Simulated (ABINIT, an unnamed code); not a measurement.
## AlPO4 (I-4): one start, several treatments of the self-energy

Wanted: the gap of AlPO4 (I-4) under several approximations, with cost.

Calculated with ABINIT 10.8.3; LDA and many-body steps on it, plane waves.

### Step 1. Starting point

It takes space group I-4 (No. 82, tetragonal). The conventional cell has a = 5.021 Å, b = 5.021 Å, c = 7.378 Å, α = 90.00°, β = 90.00°, γ = 90.00°. Al has 4 O at 1.73 Å nearest. Nearest to P lie 4 O at 1.52 Å. Nearest to O lie 1 P at 1.52 Å and 1 Al at 1.73 Å. Farther neighbours and most contacts between anions are not listed.

Structure file:

```cif
data_structure
_symmetry_space_group_name_H-M 'P 1'
_symmetry_Int_Tables_number 1
_cell_length_a 5.1199
_cell_length_b 5.1199
_cell_length_c 5.1199
_cell_angle_alpha 121.277
_cell_angle_beta 121.277
_cell_angle_gamma 87.802
_cell_volume 92.99
loop_
_atom_site_label
_atom_site_type_symbol
_atom_site_fract_x
_atom_site_fract_y
_atom_site_fract_z
_atom_site_occupancy
Al1 Al 0.00000 0.00000 0.00000 1
P2 P 0.75000 0.25000 0.50000 1
O3 O 0.96198 0.59811 0.82492 1
O4 O 0.86295 0.03802 0.63613 1
O5 O 0.77319 0.13705 0.17508 1
O6 O 0.40189 0.22681 0.36387 1
```

The cell and positions are those that the Materials Project relaxed with its own functionals (PBE, PBE+U or r2SCAN), kept fixed.

### Step 2. Empty states on the mesh, 4×4×4 mesh, 321 bands

This step: ABINIT 10.8.3; DFT, LDA, plane waves, norm-conserving pseudopotentials.

The sums over transitions need many empty states on a uniform mesh; this step solves for them.

The input, run.abi:

```
acell 3*1.0 Angstrom
rprim 
  -2.510356154100 2.510356154100 3.689080783300
  2.510356154100 -2.510356154100 3.689080783300
  2.510356154100 2.510356154100 -3.689080783300
ntypat 3
znucl 13 15 8
natom 6
typat 1 2 3 3 3 3
xred 
  0.000000000000 0.000000000000 0.000000000000
  0.750000000000 0.250000000000 0.500000000000
  0.961978630000 0.598111740000 0.824924340000
  0.862945710000 0.038021370000 0.636133110000
  0.773187400000 0.137054290000 0.175075660000
  0.401888260000 0.226812600000 0.363866890000
pp_dirpath "pseudos"
pseudos "Al.upf, P.upf, O.upf"
ecut 36
ngkpt 4 4 4
nshiftk 1
shiftk 0 0 0
kptopt 1
chksymbreak 0
iscf -2
irdden 1
istwfk *1
nband 321
nbdbuf 28
tolwfr 1e-09
nstep 60
prtvol 0
indata_prefix "in"
outdata_prefix "out"
tmpdata_prefix "tmp"
```

On the command line:

```console
> OMP_NUM_THREADS=1 mpirun -n 8 abinit run.abi > log
```

Numbers of over 12 decimals in the logs are rounded to 6 here.

The log of the run:

```text
.Version 10.8.3 of ABINIT. v10.8.2 released Aug 2026.

 Symmetries : space group I-4 (# 82); Bravais tI (body-center tetrag.)
[... echo of the input left out ...]
== DATASET  1 ==================================================================
-   mpi_nproc: 8, omp_nthreads: 1 (-1 if OMP is not activated)

--- !DatasetInfo
iteration_state: {dtset: 1, }
dimensions: {natom: 6, nkpt: 14, mband: 321, nsppol: 1, nspinor: 1, nspden: 1, mpw: 6498, }
cutoff_energies: {ecut:  36.0, pawecutdg:  -1.0, }
[...]
4.28062    4.28062    4.28872    4.32712    4.34229    4.34926    4.34927    4.38575
   4.38576    4.39375    4.40399    4.40403    4.42856    4.44027    4.45769    4.45866
   4.45945
 prteigrs : prtvol=0 or 1, do not print more k-points.

== END DATASET(S) ==============================================================
================================================================================

 -outvars: echo values of variables after computation  --------
            nband         321
             nkpt          14
          spgroup          82
 [... the other variables as echoed above ...]

 Calculation completed.
```

The job ended after 2.6 min (8 MPI ranks of AMD EPYC 9R45, shared host; peak memory 1.3 GiB).

This step gave:

```yaml
gap: 5.674 eV
k_of_the_valence_top: 0, 0, 0
k_of_the_conduction_bottom: 0, 0, 0
least_direct_gap: 5.674 eV
k_points_computed: 14
lowest_point_of_the_top_converged_band_above_the_valence_top: 114.6563 eV
```

On this mesh the gap is 5.674 eV.

The density comes from a self-consistent run that is not shown.

### Step 3. Screening, 4×4×4 mesh, 129 bands, screening to 141.5 eV

The RPA dielectric matrix is built and inverted for each q.

This step: RPA screening on LDA, plane waves, norm-conserving pseudopotentials.

run.abi, as its differences from that of step 2:

```diff
@@ -24,10 +24,11 @@
 chksymbreak 0
-iscf -2
-irdden 1
 istwfk *1
-nband 321
-nbdbuf 28
-tolwfr 1e-09
-nstep 60
-prtvol 0
+occopt 1
+irdwfk 1
+optdriver 3
+nband 129
+ecuteps 5.2
+inclvkb 2
+awtr 1
+symchi 1
 indata_prefix "in"
```

The log of the run:

```text
.Version 10.8.3 of ABINIT. v10.8.2 released Aug 2026.

 Symmetries : space group I-4 (# 82); Bravais tI (body-center tetrag.)
[... echo of the input left out ...]
== DATASET  1 ==================================================================
-   mpi_nproc: 8, omp_nthreads: 1 (-1 if OMP is not activated)

--- !DatasetInfo
iteration_state: {dtset: 1, }
dimensions: {natom: 6, nkpt: 14, mband: 129, nsppol: 1, nspinor: 1, nspden: 1, mpw: 6498, }
cutoff_energies: {ecut:  36.0, pawecutdg:  -1.0, }
electrons: {nelect:   3.20000000E+01, charge:   0.00000000E+00, occopt:   1.00000000E+00, tsmear:   1.00000000E-02, }

 SCREENING: Calculation of the susceptibility and dielectric matrices

 Based on a program developped by R.W. Godby, V. Olevano, G. Onida, and L. Reining.
 Incorporated in ABINIT by V. Olevano, G.-M. Rignanese, and M. Torrent.
.Using double precision arithmetic ; gwpc =  8

[... cell and pseudopotentials left out ...]
--------------------------------------------------------------------------------

 ==== K-mesh for the wavefunctions ====
 Number of points in the irreducible wedge :    14
[... list of points left out ...]
 Together with  4 symmetry operations and time-reversal symmetry
 yields    64 points in the full Brillouin Zone.

 ==== Q-mesh for the screening function ====
 Number of points in the irreducible wedge :    14
[... list of points left out ...]
 Together with  4 symmetry operations and time-reversal symmetry
 yields    64 points in the full Brillouin Zone.

 setmesh: FFT mesh size selected  =    45x   45x   45
          total number of points  =        91125

 vcoul_init : cutoff-mode = AUXILIARY_FUNCTION
 q-points for optical limit:   1
     1)      0.000010    0.000020    0.000030

- screening: taking advantage of time-reversal symmetry
- Maximum band index for partially occupied states nbvw = 16
- Remaining bands to be divided among processors   nbcw = 113
- Number of bands treated by each node ~14

 Number of electrons calculated from density =   32.0000; Expected =   32.0000
 average of density, n =  0.050992
 r_s =    1.6729
 omega_plasma =   21.7825 [eV]

 calculating chi0 at frequencies [eV] :
  1    0.000000E+00    0.000000E+00
  2    0.000000E+00    2.178251E+01

--------------------------------------------------------------------------------
  q-point number  1        q = ( 0.000000, 0.000000, 0.000000) [r.l.u.]
--------------------------------------------------------------------------------
[... chi0 elements left out ...]
 For q-point:  0.000010 0.000020 0.000030
  dielectric constant =   2.0704
  dielectric constant without local fields =   2.2934

  Average fulfillment of the sum rule on Im[epsilon] for q-point    1 :     60.18  [%]
[... wings left out ...]
  q-point number  2        q = ( 0.250000, 0.000000, 0.000000) [r.l.u.]
--------------------------------------------------------------------------------
[... chi0 elements left out ...]
  Average fulfillment of the sum rule on Im[epsilon] for q-point    2 :     71.02  [%]

 [... 12 further q-points ...]
```

The job ended after 94 s (8 MPI ranks; peak memory 6 GiB; 13 min of CPU time).

This step gave:

```
ε∞ with local fields, on this mesh, along the program's q direction : 2.070
the same without local fields                                       : 2.293
plasma frequency                                                    : 21.78 eV
plane waves in the screening matrix                                 : 347
```

Local fields lower ε∞ by 10 %.

### Step 4. G0W0, Godby-Needs plasmon pole

The self-energy is evaluated for the states that the input lists, and the levels follow from it, in one-shot runs by the linearised quasiparticle equation.

This step: G0W0 on LDA, plane waves, norm-conserving pseudopotentials.

run.abi, as its differences from that of step 3:

```diff
@@ -27,8 +27,15 @@
 irdwfk 1
-optdriver 3
+optdriver 4
 nband 129
+gwcalctyp 0
+ecutsigx 36
+symsigma 1
+nkptgw 1
+kptgw 
+  0.0000000000 0.0000000000 0.0000000000
+bdgw 
+  15 18
 ecuteps 5.2
-inclvkb 2
-awtr 1
-symchi 1
+irdscr 1
+ppmodel 1
 indata_prefix "in"
```

The log of the run:

```text
.Version 10.8.3 of ABINIT. v10.8.2 released Aug 2026.

 Symmetries : space group I-4 (# 82); Bravais tI (body-center tetrag.)
[... echo of the input left out ...]
== DATASET  1 ==================================================================
-   mpi_nproc: 8, omp_nthreads: 1 (-1 if OMP is not activated)

--- !DatasetInfo
iteration_state: {dtset: 1, }
dimensions: {natom: 6, nkpt: 14, mband: 129, nsppol: 1, nspinor: 1, nspden: 1, mpw: 6498, }
cutoff_energies: {ecut:  36.0, pawecutdg:  -1.0, }
electrons: {nelect:   3.20000000E+01, charge:   0.00000000E+00, occopt:   1.00000000E+00, tsmear:   1.00000000E-02, }

 SIGMA: Calculation of the GW corrections

 Based on a program developped by R.W. Godby, V. Olevano, G. Onida, and L. Reining.
 Incorporated in ABINIT by V. Olevano, G.-M. Rignanese, and M. Torrent.
.Using double precision arithmetic ; gwpc =  8

[... cell and pseudopotentials left out ...]
--------------------------------------------------------------------------------

 ==== K-mesh for the wavefunctions ====
 Number of points in the irreducible wedge :    14
[... list of points left out ...]
 Together with  4 symmetry operations and time-reversal symmetry
 yields    64 points in the full Brillouin Zone.

 ==== Q-mesh for screening function ====
 Number of points in the irreducible wedge :    14
[... list of points left out ...]
 Together with  4 symmetry operations and time-reversal symmetry
 yields    64 points in the full Brillouin Zone.

 vcoul_init : cutoff-mode = AUXILIARY_FUNCTION
 q-points for optical limit:   1
     1)      0.000010    0.000020    0.000030
 setmesh: FFT mesh size selected  =    72x   72x   72
          total number of points  =       373248

 Number of electrons calculated from density =   32.0000; Expected =   32.0000
 average of density, n =  0.050992
 r_s =    1.6729
 omega_plasma =   21.7825 [eV]

 === KS Band Gaps ===
  >>>> For spin  1
   Minimum direct gap =   5.6741 [eV], located at k-point      :   0.0000  0.0000  0.0000
   Fundamental gap    =   5.6741 [eV], Top of valence bands at :   0.0000  0.0000  0.0000
                                       Bottom of conduction at :   0.0000  0.0000  0.0000
 SIGMA fundamental parameters:
 PLASMON POLE MODEL  1
 number of plane-waves for SigmaX                 6447
 number of plane-waves for SigmaC and W            347
 number of plane-waves for wavefunctions          6447
 number of bands                                   129
 number of independent spin polarizations            1
 number of spinorial components                      1
 number of k-points in IBZ                          14
 number of q-points in IBZ                          14
 number of symmetry operations                       4
 number of k-points in BZ                           64
 number of q-points in BZ                           64
 number of frequencies for dSigma/dE                 9
 frequency step for dSigma/dE [eV]                0.25
 number of omega for Sigma on real axis              0
 max omega for Sigma on real axis  [eV]           0.00
 zcut for avoiding poles [eV]                     0.10

 EPSILON^-1 parameters (SCR file):
 dimension of the eps^-1 matrix on file            347
 dimension of the eps^-1 matrix used               347
 number of plane-waves for wavefunctions          6447
 number of bands                                   129
 number of q-points in IBZ                          14
 number of frequencies                               2
 number of real frequencies                          1
 number of imag frequencies                          1

 matrix elements of self-energy operator (all in [eV])

 Perturbative Calculation

--- !SelfEnergy_ee
iteration_state: {dtset: 1, }
kpoint     : [   0.000,    0.000,    0.000, ]
spin       : 1
KS_gap     :    5.674
QP_gap     :    8.822
Delta_QP_KS:    3.148
data: !SigmaeeData |
     Band     E0 <VxcDFT>   SigX SigC(E0)      Z dSigC/dE  Sig(E)    E-E0       E
       15  -1.274 -19.565 -25.568   3.966   0.816  -0.225 -21.227  -1.662  -2.936
       16  -1.274 -19.565 -25.568   3.966   0.816  -0.225 -21.227  -1.662  -2.936
       17   4.400  -9.390  -5.053  -2.650   0.881  -0.135  -7.904   1.487   5.886
       18   7.372 -10.449  -4.984  -3.170   0.869  -0.151  -8.455   1.995   9.366

== END DATASET(S) ==============================================================
================================================================================

 -outvars: echo values of variables after computation  --------
           etotal      0.0000000000E+00
            nband         129
             nkpt          14
          spgroup          82
 [... the other variables as echoed above ...]

 Calculation completed.
```

The job ended after 6.6 s (8 MPI ranks; peak memory 4.2 GiB).

Numbers from this step:

```yaml
g0w0_gap_on_the_points_computed: 8.822 eV
starting_gap_on_the_mesh: 5.674 eV
k_of_the_valence_top: 0, 0, 0
k_of_the_conduction_bottom: 0, 0, 0
z_at_the_valence_top: 0.816
z_at_the_conduction_bottom: 0.881
least_direct_g0w0_gap_on_the_computed_points: 8.822 eV
```

The gap on the mesh goes from 5.67 eV to 8.82 eV, a correction of +3.15 eV.

### Step 5. G0W0, von der Linden-Horsch plasmon pole

run.abi, as its differences from that of step 4:

```diff
@@ -39,3 +39,3 @@
 irdscr 1
-ppmodel 1
+ppmodel 3
 indata_prefix "in"
```

The log of the run:

```text
.Version 10.8.3 of ABINIT. v10.8.2 released Aug 2026.

 Symmetries : space group I-4 (# 82); Bravais tI (body-center tetrag.)
[... echo of the input left out ...]
== DATASET  1 ==================================================================
-   mpi_nproc: 8, omp_nthreads: 1 (-1 if OMP is not activated)

--- !DatasetInfo
iteration_state: {dtset: 1, }
dimensions: {natom: 6, nkpt: 14, mband: 129, nsppol: 1, nspinor: 1, nspden: 1, mpw: 6498, }
cutoff_energies: {ecut:  36.0, pawecutdg:  -1.0, }
electrons: {nelect:   3.20000000E+01, charge:   0.00000000E+00, occopt:   1.00000000E+00, tsmear:   1.00000000E-02, }

 SIGMA: Calculation of the GW corrections

 Based on a program developped by R.W. Godby, V. Olevano, G. Onida, and L. Reining.
 Incorporated in ABINIT by V. Olevano, G.-M. Rignanese, and M. Torrent.
.Using double precision arithmetic ; gwpc =  8

[... cell and pseudopotentials left out ...]
--------------------------------------------------------------------------------

 ==== K-mesh for the wavefunctions ====
 Number of points in the irreducible wedge :    14
[... list of points left out ...]
 Together with  4 symmetry operations and time-reversal symmetry
 yields    64 points in the full Brillouin Zone.

 ==== Q-mesh for screening function ====
 Number of points in the irreducible wedge :    14
[... list of points left out ...]
 Together with  4 symmetry operations and time-reversal symmetry
 yields    64 points in the full Brillouin Zone.

 vcoul_init : cutoff-mode = AUXILIARY_FUNCTION
 q-points for optical limit:   1
     1)      0.000010    0.000020    0.000030
 setmesh: FFT mesh size selected  =    72x   72x   72
          total number of points  =       373248

 Number of electrons calculated from density =   32.0000; Expected =   32.0000
[...]
number of k-points in IBZ                          14
 number of q-points in IBZ                          14
 number of symmetry operations                       4
 number of k-points in BZ                           64
 number of q-points in BZ                           64
 number of frequencies for dSigma/dE                 9
 frequency step for dSigma/dE [eV]                0.25
 number of omega for Sigma on real axis              0
 max omega for Sigma on real axis  [eV]           0.00
 zcut for avoiding poles [eV]                     0.10

 EPSILON^-1 parameters (SCR file):
 dimension of the eps^-1 matrix on file            347
 dimension of the eps^-1 matrix used               347
 number of plane-waves for wavefunctions          6447
 number of bands                                   129
 number of q-points in IBZ                          14
 number of frequencies                               2
 number of real frequencies                          1
 number of imag frequencies                          1

 matrix elements of self-energy operator (all in [eV])

 Perturbative Calculation

--- !SelfEnergy_ee
iteration_state: {dtset: 1, }
kpoint     : [   0.000,    0.000,    0.000, ]
spin       : 1
KS_gap     :    5.674
QP_gap     :    9.029
Delta_QP_KS:    3.355
data: !SigmaeeData |
     Band     E0 <VxcDFT>   SigX SigC(E0)      Z dSigC/dE  Sig(E)    E-E0       E
       15  -1.274 -19.565 -25.568   3.782   0.888  -0.127 -21.536  -1.971  -3.245
       16  -1.274 -19.565 -25.568   3.782   0.888  -0.127 -21.536  -1.971  -3.245
       17   4.400  -9.390  -5.053  -2.850   0.930  -0.075  -8.007   1.384   5.783
       18   7.372 -10.449  -4.984  -3.416   0.922  -0.084  -8.560   1.890   9.261

== END DATASET(S) ==============================================================
================================================================================

 -outvars: echo values of variables after computation  --------
           etotal      0.0000000000E+00
            nband         129
             nkpt          14
          spgroup          82
 [... the other variables as echoed above ...]

 Calculation completed.
```

Wall time 5.9 s (8 MPI ranks); peak memory 1.6 GiB; 46 s of CPU time.

This step gave:

```yaml
g0w0_gap_on_the_points_computed: 9.028 eV
starting_gap_on_the_mesh: 5.674 eV
k_of_the_valence_top: 0, 0, 0
k_of_the_conduction_bottom: 0, 0, 0
z_at_the_valence_top: 0.888
z_at_the_conduction_bottom: 0.93
least_direct_g0w0_gap_on_the_computed_points: 9.028 eV
```

Against G0W0 in ABINIT (4×4×4 mesh, 129 bands, screening to 141.5 eV, Godby-Needs plasmon pole), the gap moves by +0.206 eV.

### Step 6. G0W0, Hybertsen-Louie plasmon pole

run.abi, as its differences from that of step 5:

```diff
@@ -39,3 +39,3 @@
 irdscr 1
-ppmodel 3
+ppmodel 2
 indata_prefix "in"
```

The log of the run:

```text
.Version 10.8.3 of ABINIT. v10.8.2 released Aug 2026.

 Symmetries : space group I-4 (# 82); Bravais tI (body-center tetrag.)
[... echo of the input left out ...]
== DATASET  1 ==================================================================
-   mpi_nproc: 8, omp_nthreads: 1 (-1 if OMP is not activated)

--- !DatasetInfo
iteration_state: {dtset: 1, }
dimensions: {natom: 6, nkpt: 14, mband: 129, nsppol: 1, nspinor: 1, nspden: 1, mpw: 6498, }
cutoff_energies: {ecut:  36.0, pawecutdg:  -1.0, }
[...]
16  -1.274 -19.565 -25.568   3.525   0.870  -0.150 -21.720  -2.155  -3.429
       17   4.400  -9.390  -5.053  -2.841   0.909  -0.100  -8.030   1.360   5.760
       18   7.372 -10.449  -4.984  -3.280   0.901  -0.110  -8.481   1.968   9.340

== END DATASET(S) ==============================================================
================================================================================

 -outvars: echo values of variables after computation  --------
           etotal      0.0000000000E+00
            nband         129
             nkpt          14
          spgroup          82
 [... the other variables as echoed above ...]

 Calculation completed.
```

It took 6.6 s on 8 MPI ranks; peak memory 4.1 GiB; 51 s of CPU time.

This step gave:

| Quantity | Value |
| --- | --- |
| G0W0 gap on the points computed | 9.189 eV |
| starting gap on the mesh | 5.674 eV |
| k of the valence top | 0, 0, 0 |
| k of the conduction bottom | 0, 0, 0 |
| least direct G0W0 gap on the computed points | 9.189 eV |

Against G0W0 in ABINIT (4×4×4 mesh, 129 bands, screening to 141.5 eV, Godby-Needs plasmon pole), the gap moves by +0.367 eV.

(Part 1 of 2 ends here.)

[Paths, hosts, dates, memory and timing lines, banners, echoed tables and standing remarks are left out of the program output.]

[Logs are printed without paths, hosts, clocks, repeated set-up lines and the standing remarks that a program may print on its own settings, such as how far it seeks lower states.]

[Runs of the session that timed out or met a known fault of the program may be left out.]

[Hosts, paths, dates, database ids (printed as entryN), source tags and the programs' standing remarks are cut or masked in the printed files.]

[G0W0 gaps are taken among the corrected bands and points alone; a level outside them can change the order at an edge.]

[Where the unnamed code stands beside ABINIT at settings called matched, ABINIT's density can come from a denser mesh and the files from another edition; pairs whose starting gaps differed by over 0.03 eV were left out, so agreement reads better than it is.]
